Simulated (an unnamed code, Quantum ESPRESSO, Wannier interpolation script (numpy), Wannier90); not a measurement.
# Do two codes agree on the Hall response of HgPd?, part 2 of 2

The same cell of HgPd goes through two programs. Which numbers are robust?

unnamed code, and Quantum ESPRESSO with Wannier90; PBE, plane waves, spinors with spin–orbit coupling; Wannier interpolation.

So far. Step 4 (Sums over the zone): On the meshes from coarse to fine the spin Hall component z:xy at 300 K reads 365, 365 and 364 (hbar/e) S/cm. The last step changes it by under 1 %, so at the Fermi energy the sum has settled for this model. Step 5 (The state with spin–orbit coupling, Quantum ESPRESSO): The run, held to time reversal, converged; its Fermi energy lies at 19.92 eV on this program's zero.

In doubt: a PseudoDojo file used here is known to give poor structures and forces (step 9), which bears on pressures, cells, forces and phonons.

## (9) Berry-phase sums

Level of this step: Wannier interpolation of PBE plane-wave DFT on spinors with spin-orbit coupling, PseudoDojo norm-conserving fully relativistic potentials; rigid bands, intrinsic parts (Wannier interpolation script (numpy)).

The same sums are made on Wannier90's model.

A script takes Wannier90's subspace and gauge as they are, with no iterations of its own, and reads the exact spin matrices. Pairs of states closer than 0.02 eV are damped in the spin and orbital sums (the key broadening serves the optics alone). Meshes are rounded to multiples of the Wannier mesh, and the results are averaged over the point group, which imposes its zeros and equalities. 

The input, berry.in:

```
seed = w
model = wannier90
reduce_mesh = true
fermi_energy = 19.91746
temperature = 300
threads = 2
electrons = 22
meshes = 20 20 16  45 45 36  70 70 56
outer_window = 9.85 57.63
frozen_window = 9.85 22.92
broadening = 0.1
```

Launch:

```bash
$ python berry.py berry.in
```

The program printed:

```text
Wannier interpolation of Berry-phase quantities

 bands 74, functions 36, k-points 100 (5 5 4), neighbours 6
 states in the outer window: 64 to 72; frozen: 22 to 26
 subspace: Omega_I = 26.8230 A^2 [...]; least singular value of the projections 1.93e-01; [...]; share on the trial orbitals 0.9939
 total spread 46.3402 A^2
   n      centre (A)                     spread (A^2)
   1    0.0000    0.0000    0.0000     1.7666
   2    0.0000    0.0000    0.0000     1.7666
   3    0.0000    0.0000    0.0000     1.9933
   4    0.0000    0.0000    0.0000     1.9933
   5    0.0000    0.0000    0.0000     1.8830
   6    0.0000    0.0000    0.0000     1.8830
[...]
sums are averaged over 32 operations of the point group (16 with time reversal)
 Fermi level of the model for 22 electrons at 300 K: 19.7721 eV (-145 meV from the typed one)
 model ready after 8 s

 anomalous Hall conductivity at the Fermi level (S/cm)
   mesh            T = 0: yz          zx          xy    |  T: yz          zx          xy       seconds   points summed
   20   20   16          0.0         0.0         0.0  |         0.0         0.0         0.0       8.2      6400
   45   45   36          0.0         0.0         0.0  |         0.0         0.0         0.0       9.0      7500
   70   70   56          0.0         0.0         0.0  |         0.0         0.0         0.0      33.6     28800
 mesh 20 20 16: spin Hall z:xy x:yz y:zx     360.2     269.2     275.3; orbital    -555.9    -746.0      98.2; Nernst   0.000   0.000   0.000
 mesh 45 45 36: spin Hall z:xy x:yz y:zx     361.1     257.2     261.2; orbital    -558.1    -745.7      94.8; Nernst   0.000   0.000   0.000
 mesh 70 70 56: spin Hall z:xy x:yz y:zx     359.9     258.4     262.8; orbital    -558.0    -744.8      96.1; Nernst   0.000   0.000   0.000
 largest part removed by the averaging on the shifted mesh 20 20 16 (noise of model and mesh): ahc 0, shc 15, ohc 24

 at the Fermi level, T = 300 K: states below 22.001, density of states 0.501 /eV a cell
[...]
plasma energies xx yy zz (eV):    5.809    5.809    7.884
[...]
spin Hall conductivity ((hbar/e) S/cm); rows current, columns field
   x         0.0        0.0        0.0
             0.0        0.0      258.4
             0.0     -262.8        0.0
   y         0.0        0.0     -258.4
             0.0        0.0        0.0
           262.8        0.0        0.0
   z         0.0      359.9        0.0
          -359.9        0.0        0.0
             0.0        0.0        0.0
 orbital (atom-centred) Hall conductivity ((hbar/e) S/cm); rows current, columns field
   x         0.0        0.0        0.0
             0.0        0.0     -744.8
             0.0      -96.1        0.0
   y         0.0        0.0      744.8
             0.0        0.0        0.0
            96.1        0.0        0.0
   z         0.0     -558.0        0.0
           558.0        0.0        0.0
             0.0        0.0        0.0
[...]
done after 58 s
```

It took 59 s on 2 threads of Intel Xeon 6975P-C (Granite Rapids), shared host; peak memory 0.45 GiB.

Counting electrons on the dense mesh moves the Fermi energy by -145 meV from the typed one; the mesh and smearing of the self-consistent run and the miss of the model all enter. All sums of the script use the moved value.

The model follows the run's bands within 1.5 eV of the Fermi energy to 36 meV r.m.s. and 83 meV at worst, inside the 50 and 400 meV that were set as limits.

On the meshes from coarse to fine the spin Hall component z:xy at 300 K reads 360, 361 and 360 (hbar/e) S/cm. The last step changes it by under 1 %, so at the Fermi energy the sum has settled for this model.

## (10) Side by side

Potentials: norm-conserving in the unnamed code, norm-conserving in Quantum ESPRESSO (the same PseudoDojo files). Cutoffs 890 and 952.4 eV, self-consistent meshes 7×7×6 and 7×7×6, smearing 0.05 and 0.05 eV.

```csv
quantity,unnamed code,Quantum ESPRESSO
spin Hall conductivity ((hbar/e) S/cm),364,360
"miss along the path near the Fermi energy, r.m.s. (eV)",0.02438,0.0357
```

The runs together, line y:zx. Table of spin Hall conductivity, y:zx by shift of the Fermi energy, zero at the neutral filling; values in (hbar/e) S/cm:

```csv
shift of the Fermi energy (eV),unnamed code,Quantum ESPRESSO
-1.50,1160,1141
-1.35,814,808
-1.20,608,603
-1.05,520,514
-0.95,487,482
-0.80,452,448
-0.65,404,402
-0.50,361,358
-0.35,327,323
-0.20,299,295
-0.05,274,270
0.00,266,263
0.05,259,255
0.20,236,233
0.35,215,212
0.50,196,193
0.65,179,176
0.80,162,158
0.95,146,142
1.05,137,132
1.20,122,118
1.35,107,104
1.50,93.7,91.3
```

## (11) By hand

The volume an atom is 16.95 Å³, and its cube root, d = 2.57 Å, serves as a length scale. One conductance quantum over that length gives (e²/h)/d = 3.874×10⁻⁵ S / 2.57×10⁻⁸ cm = 1507 S/cm. The computed 360 (ħ/e) × S/cm is 0.24 of that. For a sample with a resistivity of 50 μΩ cm (σ = 2×10⁴ S/cm, a value assumed for the example) the spin Hall angle, θ = (2e/ħ) σ_s/σ, would be 2 × 360/20000 = 3.6 %; authors who leave out the factor 2 quote half of that.

## (12) Summary of results

| Item | Value |
| --- | --- |
| spin Hall conductivity, the unnamed code | 364 (hbar/e) S/cm |
| spin Hall conductivity, Quantum ESPRESSO | 360 (hbar/e) S/cm |

In words: The spin Hall conductivities, 364 and 360, differ by 1.1 % of the larger. Over the scan the two curves (y:zx) lie furthest apart at a shift of -1.50 eV (1160 against 1141), which is 1.6 % of the larger curve's peak. Both models are summed by one script on like meshes, so this tests the states and the Wannier functions, not the sum. The spin operators differ too: projected for the unnamed code, exact for Quantum ESPRESSO. The orbital Hall values in the logs, -548 and -558, use the same shells but different trial orbitals. Only the intrinsic part is computed; wherever there are carriers, scattering adds side-jump and skew parts of either sign.

[Logs and program files are shortened in this print: banners, set-up blocks, solver, clock and traceback lines can be left out without a mark of their own.]

[Logs are printed without paths, hosts, clocks, repeated set-up lines and the standing remarks that a program may print on its own settings, such as how far it seeks lower states.]

[Hosts, paths, dates, database ids (printed as entryN), source tags and the programs' standing remarks are cut or masked in the printed files.]

[Where a cell is said to come from a database of computed structures, the database is the Materials Project.]

[Lattice constants of own cells that a recipe calls measured were typed without a cited source.]

[This study's Quantum ESPRESSO runs used version 7.5.]
